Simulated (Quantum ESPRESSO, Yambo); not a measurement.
PbSe (Clausthalite), treated twice.

```
Pb Se
1.0
     0.00000    3.06065    3.06065
     3.06065    0.00000    3.06065
     3.06065    3.06065    0.00000
Pb Se
1 1
Direct
  0.00000 0.00000 0.00000
  0.50000 0.50000 0.50000
```

The cell and positions come from the Crystallography Open Database and are kept as given unless a step says otherwise. Spin-orbit coupling is left out unless a run names it.

The first (Yambo, G0W0 on PBE, norm-conserving files, 4×4×4 mesh, 173 bands, screening to 210.9 eV, Godby-Needs plasmon pole) moved the gap on the mesh from 0.30 eV to 0.38 eV.

What gap does the second give (Yambo, one-shot COHSEX on PBE, norm-conserving files, 4×4×4 mesh, 173 bands, screening to 210.9 eV, static)?

0.93 eV, that is +0.55 eV from the first. The static limit lacks the factor Z and usually overshoots.

In the one-shot COHSEX run levels were corrected at 2 k points alone, so a gap called «on the mesh» is the least over those, and an edge elsewhere would be missed.

The 4×4×4 mesh is coarse for this cell, which bears on the long-range parts of exchange and screening.

Measured cost of this study's runs, whether or not they are used above (PBE, PbSe, 2 atoms, cutoff 104 Ry), all on 8 MPI ranks of Arm Neoverse V2, shared host:

| program | run | k-mesh | bands | wall time |
| --- | --- | --- | --- | --- |
| Quantum ESPRESSO's pw.x | SCF | 6×6×6 | – | 9.7 s |
| Quantum ESPRESSO's pw.x | states at fixed density | 4×4×4 | 391 | 56 s |

Each time is that of one step. Some steps read the files of earlier runs, which need not all be listed here.

[Paths, hosts, dates, memory and timing lines, banners, echoed tables and standing remarks are left out of the program output.]

[Logs are printed without paths, hosts, clocks, repeated set-up lines and the standing remarks that a program may print on its own settings, such as how far it seeks lower states.]

[Runs of the session that timed out or met a known fault of the program may be left out.]

[Hosts, paths, dates, database ids (printed as entryN), source tags and the programs' standing remarks are cut or masked in the printed files.]

[This study's Quantum ESPRESSO runs used version 7.5.]
